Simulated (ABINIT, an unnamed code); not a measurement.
# Excitons of CsH (Fm-3m): kernels and approximations, part 2 of 2

Aim: the absorption spectrum of CsH (Fm-3m) with electron-hole interaction, and what each part of the kernel does.

ABINIT 10.8.3.22 (patched build) and the unnamed code; LDA and many-body steps on it, plane waves. Known limits of the many-body steps: not at the basis limit; no spin-orbit coupling; bindings not settled in the k mesh.

So far. Step 9 (Dielectric constant by perturbation theory): The field response gives a mean ε∞ of 3.28, which the model screening below takes as its input. Step 11 (Empty states on the mesh, 4×4×4 mesh, 19 bands): On this mesh the gap is 2.112 eV.

The database entry behind the starting cell differs from later determinations by our own check (0.1 to 0.3 % short, probably kX units), so it need not match the best structure at ambient conditions.

### 12. Shifted k mesh (4×4×4) (continued)

Mean over the three Cartesian directions of q; broadening 0.15 eV; transition window only. Limits: finite bands, cutoff and mesh; no spin-orbit coupling; exciton not shown settled in the k mesh. ε₂ against photon energy; read off at these points:

| photon energy (eV) | BSE | no electron-hole interaction | Kohn-Sham, no shift |
| --- | --- | --- | --- |
| 0.00 | 0 | 0 | 0 |
| 0.30 | 0.0063 | 0.00293 | 0.0129 |
| 0.50 | 0.0107 | 0.00493 | 0.0224 |
| 0.80 | 0.0179 | 0.00807 | 0.0404 |
| 1.10 | 0.0265 | 0.0115 | 0.0684 |
| 1.40 | 0.0373 | 0.0155 | 0.123 |
| 1.60 | 0.0465 | 0.0186 | 0.206 |
| 1.90 | 0.0656 | 0.0241 | 0.705 |
| 2.20 | 0.0962 | 0.0311 | 1.92 |
| 2.40 | 0.13 | 0.0372 | 0.684 |
| 2.70 | 0.232 | 0.0497 | 0.436 |
| 3.00 | 0.573 | 0.0697 | 0.956 |
| 3.20 | 1.57 | 0.0916 | 2.49 |
| 3.40 | 3.76 | 0.128 | 2.84 |
| 3.50 | 2.62 | 0.158 | 2.70 |
| 3.80 | 0.811 | 0.390 | 1.75 |
| 4.10 | 1.27 | 1.93 | 0.921 |
| 4.30 | 3.59 | 1.32 | 1.05 |
| 4.40 | 4.42 | 0.777 | 1.39 |
| 4.60 | 3.15 | 0.450 | 2.77 |
| 4.90 | 2.06 | 0.602 | 2.92 |
| 5.10 | 1.40 | 1.38 | 2.41 |
| 5.40 | 1.14 | 2.88 | 1.97 |
| 5.70 | 2.86 | 2.47 | 3.95 |
| 5.90 | 4.66 | 1.44 | 3.82 |
| 6.20 | 2.37 | 0.907 | 1.72 |
| 6.50 | 1.79 | 1.73 | 1.16 |
| 6.80 | 4.09 | 3.53 | 1.42 |
| 7.00 | 2.94 | 2.81 | 1.52 |
| 7.30 | 1.24 | 1.70 | 1.63 |
| 7.60 | 0.848 | 3.20 | 0.763 |
| 7.80 | 0.687 | 4.23 | 0.715 |
| 8.10 | 1.06 | 2.35 | 0.796 |
| 8.40 | 1.16 | 1.54 | 0.861 |
| 8.50 | 1.21 | 1.23 | 0.983 |
| 8.60 | 1.10 | 1.09 | 0.910 |
| 8.90 | 0.517 | 1.49 | 0.820 |
| 9.20 | 0.639 | 1.61 | 0.681 |
| 9.50 | 0.604 | 1.14 | 0.429 |
| 9.70 | 0.693 | 0.673 | 0.281 |
| 10.00 | 0.616 | 0.856 | 0.475 |

### 13. Empty states on the mesh, 6×6×6 mesh, 19 bands

This step: DFT, LDA, plane waves, norm-conserving pseudopotentials.

run.abi

```
acell 3*1.0 Angstrom
rprim 
  -0.000000000000 3.188000000000 3.188000000000
  3.188000000000 -0.000000000000 3.188000000000
  3.188000000000 3.188000000000 -0.000000000000
ntypat 2
znucl 55 1
natom 2
typat 1 2
xred 
  0.000000000000 0.000000000000 0.000000000000
  0.500000000000 0.500000000000 0.500000000000
pp_dirpath "pseudos"
pseudos "Cs.upf, H.upf"
ecut 31
ngkpt 6 6 6
nshiftk 1
shiftk 0.11 0.21 0.31
kptopt 3
chksymbreak 0
iscf -2
irdden 1
istwfk *1
nband 19
nbdbuf 4
tolwfr 1e-09
nstep 60
prtvol 0
indata_prefix "in"
outdata_prefix "out"
tmpdata_prefix "tmp"
```

Launch:

```sh
$ abinit run.abi > log
```

This step gave:

- gap: 2.027 eV
- k of the valence top: -0.4817, 0.035, 0.0517
- k of the conduction bottom: -0.4817, 0.035, 0.0517
- least direct gap: 2.027 eV
- k points computed: 216
- lowest point of the top converged band, above the valence top: 9.311 eV

On this mesh the gap is 2.027 eV.

### 14. Denser, shifted k mesh (6×6×6)

This step: Bethe-Salpeter equation on LDA with a scissors shift, plane waves, norm-conserving pseudopotentials.

run.abi, as its differences from that of step 13:

```diff
@@ -20,10 +20,23 @@
 chksymbreak 0
-iscf -2
+istwfk *1
+occopt 1
+irdwfk 1
+optdriver 99
+bs_calctype 1
+mbpt_sciss 2.027 eV
+bs_loband 4
+nband 11
+bs_exchange_term 1
+bs_coulomb_term 21
+bs_coupling 0
+bs_algorithm 2
+bs_freq_mesh 0 10 0.1 eV
+zcut 0.15 eV
+ecuteps 3
+ecutwfn 15.5
+inclvkb 2
+mdf_epsinf 3.28
 irdden 1
-istwfk *1
-nband 19
-nbdbuf 4
-tolwfr 1e-09
-nstep 60
-prtvol 0
+bs_haydock_niter 300
+bs_haydock_tol -0.02 0
 indata_prefix "in"
```

Launch:

```sh
$ abinit run.abi > log
```

This step gave:

```
direct gap of the transition levels : 4.054 eV
transitions in the window           : 2592
Coulomb term of one mesh cell       : 0.5174 eV
```

### 15. Window without empty bands

run.abi, as its differences from that of step 14:

```diff
@@ -15,6 +15,6 @@
 ecut 31
-ngkpt 6 6 6
+ngkpt 4 4 4
 nshiftk 1
-shiftk 0.11 0.21 0.31
-kptopt 3
+shiftk 0 0 0
+kptopt 1
 chksymbreak 0
@@ -27,16 +27,13 @@
 bs_loband 4
-nband 11
+nband 5
 bs_exchange_term 1
-bs_coulomb_term 21
+bs_coulomb_term 11
 bs_coupling 0
-bs_algorithm 2
-bs_freq_mesh 0 10 0.1 eV
+bs_algorithm 1
+bs_freq_mesh 0 7 0.05 eV
 zcut 0.15 eV
-ecuteps 3
+ecuteps 3.6
 ecutwfn 15.5
 inclvkb 2
-mdf_epsinf 3.28
-irdden 1
-bs_haydock_niter 300
-bs_haydock_tol -0.02 0
+irdscr 1
 indata_prefix "in"
```

Launch:

```sh
$ abinit run.abi > log
```

The run stopped with an error.

The program's words: BSp%nbnds cannot be smaller than homo while BSp%nbnds = 5 and Dtset%nelect =    10.00

The fault put into this input: window without empty bands.

### 16. The runs together

| run | mesh | transitions | broadening (eV) | direct gap (eV) | lowest state (eV) | binding (eV) | mesh cell's term (eV) | tallest peak (eV) | height |
| --- | --- | --- | --- | --- | --- | --- | --- | --- | --- |
| excitons | 4×4×4 | 768 | 0.15 | 3.983 | 3.190 | 0.793 | 0.785 | 4.50 | 4.92 |
| triplet (no exchange term) | 4×4×4 | 384 | 0.15 | 3.983 | 3.151 | 0.832 | 0.785 | - | - |
| beyond Tamm-Dancoff | 4×4×4 | 384 | 0.15 | 3.983 | 3.190 | 0.793 | 0.785 | 4.55 | 4.92 |
| RPA with local fields (no direct term) | 4×4×4 | 768 | 0.15 | 3.983 | - | - | - | 7.80 | 4.48 |
| model screening | 4×4×4 | 768 | 0.15 | 3.983 | - | - | 0.776 | 4.60 | 5.25 |
| shifted k mesh (4×4×4) | 4×4×4 | 768 | 0.15 | 4.139 | - | - | 0.776 | 5.90 | 4.66 |
| denser, shifted k mesh (6×6×6) | 6×6×6 | 2592 | 0.15 | 4.054 | - | - | 0.517 | 5.90 | 3.71 |

### 17. Summary of results

| Quantity | Value |
| --- | --- |
| excitons | lowest state 3.190 eV (not settled in the k mesh) |
| triplet (no exchange term) | lowest state 3.151 eV (not settled in the k mesh) |
| beyond Tamm-Dancoff | lowest state 3.190 eV (not settled in the k mesh) |
| RPA with local fields (no direct term) | tallest peak 7.8 eV |
| model screening | tallest peak 4.6 eV |
| shifted k mesh (4×4×4) | tallest peak 5.9 eV |
| denser, shifted k mesh (6×6×6) | tallest peak 5.9 eV |

In words: On the 4×4×4 mesh the lowest exciton lies at 3.190 eV, 0.793 eV below the direct gap; one cell of the mesh carries a screened Coulomb term of 0.79 eV, so this binding is not shown settled. Triplet (no exchange term), against «excitons (4×4×4)»: the lowest state moves by −0.039 eV (keys changed: nband, bs_exchange_term and bs_freq_mesh). Triplets are dark. Beyond Tamm-Dancoff, against «excitons (4×4×4)»: the lowest state stays within 0.01 eV (keys changed: nband, bs_coupling and bs_freq_mesh). RPA with local fields (no direct term), against «excitons (4×4×4)»: the tallest peak goes from 4.50 eV to 7.80 eV (keys changed: bs_coulomb_term, bs_algorithm, bs_haydock_niter and bs_haydock_tol). Model screening, against «excitons (4×4×4)»: the tallest peak goes from 4.50 eV to 4.60 eV (keys changed: bs_coulomb_term, bs_algorithm, irdscr, mdf_epsinf, irdden, bs_haydock_niter and bs_haydock_tol). Shifted k mesh (4×4×4), against «model screening (4×4×4)»: the tallest peak goes from 4.60 eV to 5.90 eV (keys changed: shiftk, kptopt and ecuteps). Denser, shifted k mesh (6×6×6), against «shifted k mesh (4×4×4)»: the tallest peak stays (keys changed: ngkpt). For «beyond Tamm-Dancoff» the program prints the energy to 0.01 eV alone, so further digits and smaller shifts mean nothing. A rigid shift treats all transitions alike. In the G0W0 table the openings from the upper filled bands to the empty bands at the same k run from +2.03 to +2.78 eV (median +2.74), where the shift is +2.03 eV, so peaks stand off by such differences. Lines within a few meV of each other can be one level split by numerical noise, or distinct levels. Screening is static and electronic alone, and only transitions inside the band window count. The many-body steps are scalar-relativistic: spin-orbit coupling is not in them.

[Paths, hosts, dates, memory and timing lines, banners, echoed tables and standing remarks are left out of the program output.]

[Logs are printed without paths, hosts, clocks, repeated set-up lines and the standing remarks that a program may print on its own settings, such as how far it seeks lower states.]

[Runs of the session that timed out or met a known fault of the program may be left out.]

[Hosts, paths, dates, database ids (printed as entryN), source tags and the programs' standing remarks are cut or masked in the printed files.]

[G0W0 gaps are taken among the corrected bands and points alone; a level outside them can change the order at an edge.]

[Where the unnamed code stands beside ABINIT at settings called matched, ABINIT's density can come from a denser mesh and the files from another edition; pairs whose starting gaps differed by over 0.03 eV were left out, so agreement reads better than it is.]
